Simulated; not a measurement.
# Levels of theory for the phonons of MoSe2 (P6_3/mmc)

Aim: how much do the phonons of MoSe2 (P6_3/mmc) hang on the functional and the potentials, and what does each cost?

Calculated with an electronic-structure code; DFT LDA, scalar-relativistic, plane waves, PAW; PAW set soft_1, in the first sound run; inputs show where later runs differ.

The experiments to compare with:

For MoSe2, 2H (pristine single-crystal platelets), “Mn-Intercalated MoSe2 under pressure: electronic structure and vibrational characterization of a dilute magnetic semiconductor” (2019, arxiv:1906.09923) gives, by Raman scattering, 532 nm: Raman mode (E1g) 167.8 ± 0.6 cm⁻¹ [weak line, forbidden in backscattering from the basal plane]; Raman mode (A1g) 240.6 ± 0.6 cm⁻¹.

The database entry behind the starting cell has ideal inner coordinates that were not refined, so it need not match the best structure at ambient conditions.

**1. The structure**

It takes space group P6_3/mmc (No. 194, hexagonal). The conventional cell has a = 3.288 Å, b = 3.288 Å, c = 12.900 Å, α = 90.00°, β = 90.00°, γ = 120.00°. Nearest to Mo lie 6 Se at 2.49 Å. Nearest to Se lie 3 Mo at 2.49 Å. Farther neighbours and most contacts between anions are not listed.

**2. Bringing the structure to rest**

Harmonic phonons are second derivatives at a point where the forces vanish, and they are wanted at zero stress, so atoms and cell are relaxed first.

input.yaml

```yaml
crystal:
  lattice:
    - [3.288, 0.0, 0.0]
    - [-1.644, 2.8474915276, 0.0]
    - [0.0, 0.0, 12.9]
  atoms:
    - { symbol: Mo, position: [0.3333333333, 0.6666666667, 0.25] }
    - { symbol: Mo, position: [0.6666666667, 0.3333333333, 0.75] }
    - { symbol: Se, position: [0.3333333333, 0.6666666667, 0.625] }
    - { symbol: Se, position: [0.6666666667, 0.3333333333, 0.125] }
    - { symbol: Se, position: [0.3333333333, 0.6666666667, 0.875] }
    - { symbol: Se, position: [0.6666666667, 0.3333333333, 0.375] }
kpoints:
  mp_grid: { grid: [9, 9, 2] }
hamiltonian:
  xc: lda
  pseudopotentials: { kind: paw, paw: { folder: soft_1 }, xc_functional: pbe }
scf:
  occupations: { method: gaussian, width: 0.02 }
output:
  forces: true
  stress: true
  eigenvalues: true
relax:
  adjacent_minimum: "off"
  f_tol: 0.005
  max_steps: 80
  cell: { stress_tol: 0.05 }
```

Command:

```console
$ dft run input.yaml --threads 4 --pin off --max-ram 16384MiB --backend cpu --events-out ev --progress --plain --runs-dir out
```

Numbers of over 12 decimals in the logs are rounded to 6 here.

The program printed:

```text
Engine: dft, aarch64-unknown-linux-gnu
Pseudopotentials: kind: paw
Pseudopotential: Mo, paw, valence charge 14, recommended cutoff 420 eV (normal), soft_1/Mo.paw
Pseudopotential: Se, paw, valence charge 16, recommended cutoff 420 eV (normal), soft_1/Se.paw
Functional definition: SPW92
  exchange = slater_x
  correlation = pw_c
Crystal: 6 atoms, lattice volume = 120.777 Å³
Basis set: ecut = 420 eV, 2395 PW (Γ)
Bands: 56, of which v1, the nominal top of the filled ones, is band 46 counted from 1 (45 counted from 0)
Symmetry: 24 space group operations
Space group: P63/mmc (ITA 194), of the structure as read, at distance tolerance 4.9e-5 Å
k-points: 24 of 162
Non-local potential: Mo, projectors of the file, l = 0: 3, l = 1: 2, l = 2: 2, l = 3: 1
Non-local potential: Se, projectors of the file, l = 0: 2, l = 1: 2, l = 2: 3, l = 3: 1
PAW form: soft (Blöchl's): semilocal exchange-correlation on the pseudo side does not see the compensation charge
PAW frozen core: Mo, regenerated for the run's functional, and the local potential with it (the file was generated under x = pbe(κ = 0.804, μ = 0.219515), c = pbe(β = 0.066725))
PAW frozen core: Se, regenerated for the run's functional, and the local potential with it (the file was generated under x = pbe(κ = 0.804, μ = 0.219515), c = pbe(β = 0.066725))
PAW one-centre angular grid: Mo, 590 points (default); XC on 64 Gauss nodes
PAW one-centre angular grid: Se, 590 points (default); XC on 64 Gauss nodes
Initial density: superposition of atomic densities (chi_scale 0.1, normalization cell, long waves kept (reshape's long-wave potential 0.08 eV rms))
Initial wavefunctions: pseudopotential atomic-orbital guess
Functional: x = slater, c = lda
SCF iter   1: F=—  HF=-31224.614313 eV  |F-HF|=—  |Δ(HF+E_count)|=         —  Δρ=4.31e-2  dr2=4.87e0  ethr=3.10e-3  ⟨swp⟩=6.5  Hψ=4838  notcnv=0
preconditioner: auto → Resta (q_TF=auto, 2.607 Å⁻¹)  ε∞=6.2  [insulator: Δε(μ)=0.442 eV  Ē_g=8.929 eV  σ=0.020 eV  W_gap=1.00  n_scr=40 (ndim 8)  ℏωp=20.3 eV  f_vac=0.026  D(μ)=0.00/eV (n_scr^D=0)  ε∞_Penn≈6.2]
SCF iter   2: F=—  HF=-31223.588121 eV  |F-HF|=—  |Δ(HF+E_count)|=    1.03e0  Δρ=2.52e-2  dr2=1.41e0  ethr=3.10e-3  ⟨swp⟩=2.0  Hψ=1894  notcnv=0  defer=50
SCF iter   3: F=—  HF=-31223.159414 eV  |F-HF|=—  |Δ(HF+E_count)|=   4.29e-1  Δρ=6.37e-3  dr2=1.26e-1  ethr=1.53e-3  ⟨swp⟩=2.7  Hψ=1847  notcnv=0  defer=51
SCF iter   4: F=—  HF=-31223.143793 eV  |F-HF|=—  |Δ(HF+E_count)|=   1.56e-2  Δρ=3.08e-3  dr2=1.97e-2  ethr=1.37e-4  ⟨swp⟩=2.5  Hψ=1854  notcnv=0  defer=51
SCF iter   5: F=—  HF=-31223.140748 eV  |F-HF|=—  |Δ(HF+E_count)|=   3.04e-3  Δρ=8.46e-4  dr2=1.46e-3  ethr=2.14e-5  ⟨swp⟩=2.1  Hψ=1655  notcnv=0  defer=50
SCF iter   6: F=—  HF=-31223.140664 eV  |F-HF|=—  |Δ(HF+E_count)|=   8.43e-5  Δρ=2.21e-4  dr2=8.80e-5  ethr=1.58e-6  ⟨swp⟩=2.0  Hψ=1653  notcnv=0  defer=50
SCF iter   7: F=—  HF=-31223.140676 eV  |F-HF|=—  |Δ(HF+E_count)|=   1.24e-5  Δρ=6.94e-5  dr2=5.14e-6  ethr=9.57e-8  ⟨swp⟩=2.0  Hψ=2352  notcnv=0  defer=50
SCF iter   8: F=—  HF=-31223.140673 eV  |F-HF|=—  |Δ(HF+E_count)|=   2.99e-6  Δρ=3.34e-5  dr2=1.02e-6  ethr=5.58e-9  ⟨swp⟩=2.0  Hψ=2350  notcnv=0  defer=50
SCF iter   9: F=-31223.140674 eV  HF=-31223.140674 eV  |F-HF|=2.10e-8  |Δ(HF+E_count)|=   6.91e-7  Δρ=7.44e-6  dr2=6.55e-8  ethr=1.09e-10  ⟨swp⟩=10.0  Hψ=6224  notcnv=0
SCF 1 converged in 9 iterations: F = -31223.140674 eV  dr2 = 6.55e-8
  greatest PAW one-centre occupation: 1.000 electrons in one spin orbital (limit 2), on the Se atom at site 5 (counted from 0), in its partial waves of l = 2
relax step   1: F+E_penalty+E_count = -31223.14067398 eV  Δ(F+E_penalty+E_count) = +0.000e0 eV  max|allowed force component| = 5.783e-1 eV/Å  Δτ_max = 0.0000 Å  P = +0.561 GPa  Ω = 120.777 Å³  (9 SCF iters, dr2 threshold 1.00e-7 eV, accepted)
Crystal: 6 atoms, lattice volume = 106.851 Å³
Basis set: ecut = 420 eV, 2059 PW (Γ)
Initial density: handed on by an earlier stage of this run
Initial wavefunctions: those handed on with the density
iter 1 solved again at ethr=9.31e-4 eV; its pass at ethr=3.10e-3 eV (dr2=8.57e-1 eV) is discarded
SCF iter   1: F=—  HF=-31222.988566 eV  |F-HF|=—  |Δ(HF+E_count)|=         —  Δρ=1.73e-2  dr2=8.58e-1  ethr=9.31e-4  ⟨swp⟩=1.6  Hψ=6759  notcnv=0
preconditioner: auto → Resta (q_TF=auto, 2.661 Å⁻¹)  ε∞=6.9  [insulator: Δε(μ)=0.726 eV  Ē_g=8.906 eV  σ=0.020 eV  W_gap=1.00  n_scr=40 (ndim 8)  ℏωp=21.6 eV  f_vac=0.004  D(μ)=0.00/eV (n_scr^D=0)  ε∞_Penn≈6.9]
SCF iter   2: F=—  HF=-31222.862532 eV  |F-HF|=—  |Δ(HF+E_count)|=   1.26e-1  Δρ=8.41e-3  dr2=2.15e-1  ethr=9.31e-4  ⟨swp⟩=2.1  Hψ=1596  notcnv=0
SCF iter   3: F=—  HF=-31222.823221 eV  |F-HF|=—  |Δ(HF+E_count)|=   3.93e-2  Δρ=2.07e-3  dr2=3.74e-3  ethr=2.34e-4  ⟨swp⟩=3.0  Hψ=2077  notcnv=0
SCF iter   4: F=—  HF=-31222.823090 eV  |F-HF|=—  |Δ(HF+E_count)|=   1.30e-4  Δρ=4.92e-4  dr2=4.07e-4  ethr=4.07e-6  ⟨swp⟩=2.0  Hψ=2679  notcnv=0  defer=15
SCF iter   5: F=—  HF=-31222.822368 eV  |F-HF|=—  |Δ(HF+E_count)|=   7.22e-4  Δρ=2.09e-4  dr2=6.01e-5  ethr=4.42e-7  ⟨swp⟩=2.0  Hψ=2404  notcnv=0  defer=15
SCF iter   6: F=—  HF=-31222.822394 eV  |F-HF|=—  |Δ(HF+E_count)|=   2.56e-5  Δρ=7.26e-5  dr2=6.15e-6  ethr=6.54e-8  ⟨swp⟩=2.0  Hψ=2017  notcnv=0  defer=15
SCF iter   7: F=-31222.822393 eV  HF=-31222.822393 eV  |F-HF|=1.42e-7  |Δ(HF+E_count)|=   7.68e-7  Δρ=1.91e-5  dr2=2.63e-7  ethr=6.52e-10  ⟨swp⟩=4.6  Hψ=5945  notcnv=0
SCF 2 converged in 7 iterations: F = -31222.822393 eV  dr2 = 2.63e-7
relax step   2: F+E_penalty+E_count = -31222.82239320 eV  Δ(F+E_penalty+E_count) = +3.183e-1 eV  max|allowed force component| = 9.923e-1 eV/Å  Δτ_max = 0.1833 Å  P = +2.830 GPa  Ω = 106.851 Å³  energy of the carried Pulay correction = +2.210e-3 eV  (7 SCF iters, dr2 threshold 6.00e-7 eV, rejected (line search))
Crystal: 6 atoms, lattice volume = 118.054 Å³
Basis set: ecut = 420 eV, 2347 PW (Γ)
iter 1 solved again at ethr=5.31e-4 eV; its pass at ethr=3.10e-3 eV (dr2=4.88e-1 eV) is discarded
SCF iter   1: F=—  HF=-31223.298607 eV  |F-HF|=—  |Δ(HF+E_count)|=         —  Δρ=1.22e-2  dr2=4.94e-1  ethr=5.31e-4  ⟨swp⟩=1.6  Hψ=6048  notcnv=0
preconditioner: auto → Resta (q_TF=auto, 2.617 Å⁻¹)  ε∞=6.5  [insulator: Δε(μ)=0.910 eV  Ē_g=8.705 eV  σ=0.020 eV  W_gap=1.00  n_scr=40 (ndim 8)  ℏωp=20.5 eV  f_vac=0.040  D(μ)=0.00/eV (n_scr^D=0)  ε∞_Penn≈6.5]
SCF iter   2: F=—  HF=-31223.221138 eV  |F-HF|=—  |Δ(HF+E_count)|=   7.75e-2  Δρ=6.96e-3  dr2=7.55e-2  ethr=5.31e-4  ⟨swp⟩=2.8  Hψ=1793  notcnv=0
SCF iter   3: F=—  HF=-31223.204137 eV  |F-HF|=—  |Δ(HF+E_count)|=   1.70e-2  Δρ=2.97e-3  dr2=3.31e-2  ethr=8.20e-5  ⟨swp⟩=2.1  Hψ=1922  notcnv=0  defer=8
SCF iter   4: F=—  HF=-31223.199425 eV  |F-HF|=—  |Δ(HF+E_count)|=   4.71e-3  Δρ=1.31e-3  dr2=1.94e-3  ethr=3.59e-5  ⟨swp⟩=2.8  Hψ=1919  notcnv=0  defer=12
SCF iter   5: F=—  HF=-31223.199218 eV  |F-HF|=—  |Δ(HF+E_count)|=   2.07e-4  Δρ=2.32e-4  dr2=1.12e-4  ethr=2.11e-6  ⟨swp⟩=2.0  Hψ=2412  notcnv=0  defer=12
SCF iter   6: F=—  HF=-31223.199079 eV  |F-HF|=—  |Δ(HF+E_count)|=   1.39e-4  Δρ=1.47e-4  dr2=2.42e-5  ethr=1.22e-7  ⟨swp⟩=2.0  Hψ=2380  notcnv=0  defer=12
SCF iter   7: F=—  HF=-31223.199100 eV  |F-HF|=—  |Δ(HF+E_count)|=   2.09e-5  Δρ=3.75e-5  dr2=1.99e-6  ethr=2.63e-8  ⟨swp⟩=2.0  Hψ=2380  notcnv=0  defer=12
SCF iter   8: F=—  HF=-31223.199098 eV  |F-HF|=—  |Δ(HF+E_count)|=   2.53e-6  Δρ=1.22e-5  dr2=1.16e-7  ethr=2.17e-9  ⟨swp⟩=2.0  Hψ=2380  notcnv=0  defer=12
SCF iter   9: F=—  HF=-31223.199098 eV  |F-HF|=—  |Δ(HF+E_count)|=   5.84e-8  Δρ=1.92e-6  dr2=5.59e-9  ethr=1.26e-10  ⟨swp⟩=2.9  Hψ=2440  notcnv=0  defer=12
SCF iter  10: F=—  HF=-31223.199098 eV  |F-HF|=—  |Δ(HF+E_count)|=   1.32e-9  Δρ=4.63e-7  dr2=2.55e-10  ethr=6.08e-12  ⟨swp⟩=2.0  Hψ=2365  notcnv=0  defer=12
SCF iter  11: F=-31223.199098 eV  HF=-31223.199098 eV  |F-HF|=1.09e-11  |Δ(HF+E_count)|=  3.27e-11  Δρ=9.56e-8  dr2=1.16e-11  ethr=1.00e-12  ⟨swp⟩=5.8  Hψ=4970  notcnv=0
SCF 3 converged in 11 iterations: F = -31223.199098 eV  dr2 = 1.16e-11
  greatest PAW one-centre occupation: 1.000 electrons in one spin orbital (limit 2), on the Se atom at site 4 (counted from 0), in its partial waves of l = 2
relax step   3: F+E_penalty+E_count = -31223.19909780 eV  Δ(F+E_penalty+E_count) = -5.842e-2 eV  max|allowed force component| = 2.097e-1 eV/Å  Δτ_max = 0.0647 Å  P = -1.878 GPa  Ω = 118.054 Å³  energy of the carried Pulay correction = +4.118e-4 eV  (11 SCF iters, accepted)
[...]
relax step   4: F+E_penalty+E_count = -31223.20852653 eV  Δ(F+E_penalty+E_count) = -9.429e-3 eV  max|allowed force component| = 1.348e-2 eV/Å  Δτ_max = 0.0003 Å  P = +0.263 GPa  Ω = 116.239 Å³  energy of the carried Pulay correction = +6.917e-4 eV  (6 SCF iters, dr2 threshold 6.00e-7 eV, accepted)
[...]
relax step   5: F+E_penalty+E_count = -31223.20882564 eV  Δ(F+E_penalty+E_count) = -2.991e-4 eV  max|allowed force component| = 7.308e-4 eV/Å  Δτ_max = 0.0014 Å  P = -0.004 GPa  Ω = 116.398 Å³  energy of the carried Pulay correction = +6.670e-4 eV  (5 SCF iters, dr2 threshold 3.04e-7 eV, accepted)
Initial wavefunctions: pseudopotential atomic-orbital guess (no wavefunctions were taken with the density)
iter 1 solved again at ethr=6.70e-8 eV; its pass at ethr=3.10e-3 eV (dr2=6.16e-5 eV) is discarded
SCF iter   1: F=—  HF=-31223.208166 eV  |F-HF|=—  |Δ(HF+E_count)|=         —  Δρ=4.06e-5  dr2=5.97e-7  ethr=6.70e-8  ⟨swp⟩=3.8  Hψ=8798  notcnv=0
preconditioner: auto → Resta (q_TF=auto, 2.623 Å⁻¹)  ε∞=6.5  [insulator: Δε(μ)=0.841 eV  Ē_g=8.779 eV  σ=0.020 eV  W_gap=1.00  n_scr=40 (ndim 8)  ℏωp=20.7 eV  f_vac=0.027  D(μ)=0.00/eV (n_scr^D=0)  ε∞_Penn≈6.5]
SCF iter   2: F=—  HF=-31223.208167 eV  |F-HF|=—  |Δ(HF+E_count)|=   1.72e-6  Δρ=2.41e-5  dr2=2.48e-7  ethr=6.49e-10  ⟨swp⟩=2.0  Hψ=2295  notcnv=0
SCF iter   3: F=—  HF=-31223.208167 eV  |F-HF|=—  |Δ(HF+E_count)|=   1.54e-8  Δρ=5.64e-6  dr2=4.92e-8  ethr=2.69e-10  ⟨swp⟩=2.4  Hψ=1728  notcnv=0
SCF iter   4: F=—  HF=-31223.208167 eV  |F-HF|=—  |Δ(HF+E_count)|=   1.21e-8  Δρ=2.25e-6  dr2=1.09e-8  ethr=5.35e-11  ⟨swp⟩=2.1  Hψ=2303  notcnv=0
SCF iter   5: F=—  HF=-31223.208167 eV  |F-HF|=—  |Δ(HF+E_count)|=   1.14e-9  Δρ=8.27e-7  dr2=7.18e-10  ethr=1.19e-11  ⟨swp⟩=1.9  Hψ=1404  notcnv=0
SCF iter   6: F=-31223.208167 eV  HF=-31223.208167 eV  |F-HF|=7.28e-12  |Δ(HF+E_count)|=  2.29e-10  Δρ=1.45e-7  dr2=2.91e-11  ethr=1.00e-12  ⟨swp⟩=3.2  Hψ=5548  notcnv=0
SCF 6 converged in 6 iterations: F = -31223.208167 eV  dr2 = 2.91e-11
relax step   6: F+E_penalty+E_count = -31223.20816721 eV  Δ(F+E_penalty+E_count) = +6.584e-4 eV  max|allowed force component| = 5.357e-4 eV/Å  Δτ_max = 0.0000 Å  P = -0.004 GPa  Ω = 116.398 Å³  stress off target by 1.07e-2 GPa  SCF on the basis re-selected at this cell (its energy is not comparable with the rows above)  (6 SCF iters)
basis re-selected at this cell: Δ(F+E_penalty+E_count) = +6.584e-4 eV, ΔP = -0.000 GPa vs the last step (what re-selecting the basis moved, of the pressure what is left beyond the Pulay correction that the steps carried, after the strain that the cell walked since its last selection, with what the two solves' SCF thresholds leave and, on support functions, any second-order correction that the steps lacked; it is no m [...]
SCF converged after 6 iterations
Free energy (F): -31223.208167 eV
Harris-Foulkes:  -31223.208167 eV  (|F-HF|=7.28e-12)
Internal energy: -31223.208167 eV  (E = F + TS)
E sigma→0 (E₀):  -31223.208167 eV
Fermi energy:    12.914095 eV
--- Per-component energies (eV) ---
  E_band       = -1632.416991
  E_kinetic    = 1296.504227
  E_local      = -12406.598534  (includes V_loc(G=0)·N_el)
  E_nonlocal   = -1093.374896
  E_hartree    = 6240.386337
  E_xc         = -693.099892
  E_vxc        = -805.664981  (∫ρ·V_xc dr)
  E_paw        = -14383.422334  (= ΣΔE_a)
  E_vpaw       = -1104.054000  (= ΣTr[D̂ρ^β])
  E_aug_tail   = -0.001424  (compensation charges beyond the density's cutoff)
  E_ewald      = -10193.416721
  E_core_change = 9.815071  (= ΣΔE_core)
  E_smearing   = -0.000000  (= −TS)
  E_closure    = -0.000000  (closes the sum)
  Σ components = -31223.208167   (vs F -31223.208167, Δ=0.00e0)
--- Forces (eV/Å), atoms counted from 1 ---
  atom   1  Mo     0.00000000    -0.00000000    -0.00000000
  atom   2  Mo     0.00000000     0.00000000     0.00000000
  atom   3  Se     0.00000000    -0.00000000     0.00053570
  atom   4  Se    -0.00000000     0.00000000     0.00053570
  atom   5  Se     0.00000000    -0.00000000    -0.00053570
  atom   6  Se     0.00000000     0.00000000    -0.00053570
  max |Σ_I F_I| component: 6.94e-18 eV/Å
--- Stress (GPa, compression-positive) ---
       -0.010688       0.000000      -0.000000
       -0.000000      -0.010688       0.000000
       -0.000000       0.000000       0.008236
  P = ⅓ Tr σ = -0.0044 GPa (-0.044 kbar)
--- Band table (eV; the first three rows and the last of 24) ---
  k-point 0: bands = [... 42 lower, 10.9706, 11.2307, 11.7498, 12.4944, 15.0485, 15.0485, 15.1274, 15.1274, ... 6 higher]
  k-point 1: bands = [... 42 lower, 10.9433, 10.9433, 12.3115, 12.3115, 15.0675, 15.0675, 15.0675, 15.0675, ... 6 higher]
  k-point 2: bands = [... 42 lower, 10.9404, 11.2781, 11.9261, 12.1860, 14.6328, 14.6726, 14.7718, 14.8833, ... 6 higher]
  k-point 23: bands = [... 42 lower, 9.8410, 9.8410, 12.0240, 12.0240, 13.6927, 13.6927, 14.5538, 14.5538, ... 6 higher]
--- Relaxed structure (5 steps of the walk, 4 accepted, 1 SCFs on fresh bases) ---
  F+E_penalty+E_count = -31223.20816721 eV   max|allowed force component| = 5.357e-4 eV/Å   (the final SCF, on the basis selected at the relaxed cell)
  cell:  # Å, volume = 116.3979 Å³
    - [3.248272, 0, 0]
    - [-1.624136, 2.813086, 0]
    - [0, 0.0, 12.738249]
  atoms:
    - { symbol: Mo, position: [0.333333, 0.666667, 0.250000] }
    - { symbol: Mo, position: [0.666667, 0.333333, 0.750000] }
    - { symbol: Se, position: [0.333333, 0.666667, 0.619899] }
    - { symbol: Se, position: [0.666667, 0.333333, 0.119899] }
    - { symbol: Se, position: [0.333333, 0.666667, 0.880101] }
    - { symbol: Se, position: [0.666667, 0.333333, 0.380101] }
```

Elapsed: 17 s, on 4 threads of Arm Neoverse V1, shared host; peak memory 0.54 GiB; 62 s of CPU time.

Step by step:

```csv
step,energy less that of the first step (eV),largest force component (eV/Å),pressure (GPa),volume (Å³)
1,0.0000,0.5783,0.56,120.78
2,0.3183,0.9923,2.83,106.85
3,-0.0584,0.2097,-1.88,118.05
4,-0.0679,0.0135,0.26,116.24
5,-0.0682,0.0007,0.00,116.40
6*,-0.0675,0.0005,0.00,116.40
```

Relaxation steps marked * repeat the geometry before them on a plane-wave basis chosen anew for their cell, so energy and pressure can jump there. Relaxation step 2 was tried and not accepted.

The run keeps the 24 symmetry operations that it works with, so distortions that break them were not tested.

```csv
"conventional cell, symmetrised",before,after,change
a (Å),3.288,3.248,-1.2 %
b (Å),3.288,3.248,-1.2 %
c (Å),12.900,12.738,-1.3 %
volume (Å³/atom),20.13,19.40,-3.6 %
```

The atoms that moved most (Å, as changes of fractional coordinates times the final cell):

```csv
atom,dx,dy,dz,length
Se5,0.000,0.000,0.065,0.065
Se6,0.000,0.000,0.065,0.065
Se4,0.000,0.000,-0.065,0.065
Se3,0.000,0.000,-0.065,0.065
```

This step gave:

```
pressure           : -0.004380 GPa
gap on the k-mesh  : 0.8406 eV
volume per atom    : 19.40 Å³
direct gap on mesh : 1.517 eV
```

In this step the volume went from 20.13 to 19.40 Å³/atom.

**3. Tight relaxation, k-mesh 9×9×2**

Phonons need a cell at rest on their own settings, so the relaxation is repeated with tight tolerances on forces and stress on the k mesh and occupations of the first response run.

input.yaml, the sections that differ from step 2:

```yaml
crystal:
  lattice:
    - [3.2482716711, 0.0, 0.0]
    - [-1.6241358356, 2.8130857856, 0.0]
    - [0.0, 0.0, 12.738249482]
  atoms:
    - { symbol: Mo, position: [0.3333333333, 0.6666666667, 0.25] }
    - { symbol: Mo, position: [0.6666666667, 0.3333333333, 0.75] }
    - { symbol: Se, position: [0.3333333333, 0.6666666667, 0.6198991912] }
    - { symbol: Se, position: [0.6666666667, 0.3333333333, 0.1198991912] }
    - { symbol: Se, position: [0.3333333333, 0.6666666667, 0.8801008088] }
    - { symbol: Se, position: [0.6666666667, 0.3333333333, 0.3801008088] }
scf:
  occupations: { method: fixed }
relax:
  adjacent_minimum: "off"
  f_tol: 0.001
  max_steps: 60
  cell: { stress_tol: 0.01 }
# kpoints, hamiltonian, output: as in step 2
```

The program printed:

```text
[...]
Crystal: 6 atoms, lattice volume = 116.398 Å³
Basis set: ecut = 420 eV, 2299 PW (Γ)
Bands: 56, of which v1, the nominal top of the filled ones, is band 46 counted from 1 (45 counted from 0)
Symmetry: 24 space group operations
[...]
k-points: 24 of 162
[...]
- [3.248158, 2.8866592103155012e-11, 0.0]
    - [-1.624079, 2.812987, 0.0]
    - [0.0, 0.0, 12.742184]
  atoms:
    - { symbol: Mo, position: [0.333333, 0.666667, 0.25] }
    - { symbol: Mo, position: [0.666667, 0.333333, 0.75] }
    - { symbol: Se, position: [0.333333, 0.666667, 0.619937] }
    - { symbol: Se, position: [0.666667, 0.333333, 0.119937] }
    - { symbol: Se, position: [0.333333, 0.666667, 0.880063] }
    - { symbol: Se, position: [0.666667, 0.333333, 0.380063] }
[key lines of the parts left out:]
SCF converged after 5 iterations
Free energy (F): -31223.208169 eV
Fermi energy:    12.488537 eV
P = ⅓ Tr σ = -0.0021 GPa (-0.021 kbar)
```

Run time: 9.7 s. Hardware: 4 threads; peak memory 0.52 GiB; 37 s of CPU time.

Little changed from the start: no atom moved by 0.005 Å and no cell edge by 0.1 %.

This step gave:

* pressure: -0.002146 GPa
* gap on the k-mesh: 0.8423 eV
* direct gap on mesh: 1.518 eV

The largest force component left is 0.38 meV/Å and the pressure is -0.002 GPa, within the tolerances set. The cell now holds 19.40 Å³/atom.

[end of part 1 of 4]

[Logs are printed without paths, hosts, clocks, repeated set-up lines and the standing remarks that a program may print on its own settings, such as how far it seeks lower states.]

[Hosts, paths, dates, database ids (printed as entryN), source tags and the programs' standing remarks are cut or masked in the printed files.]
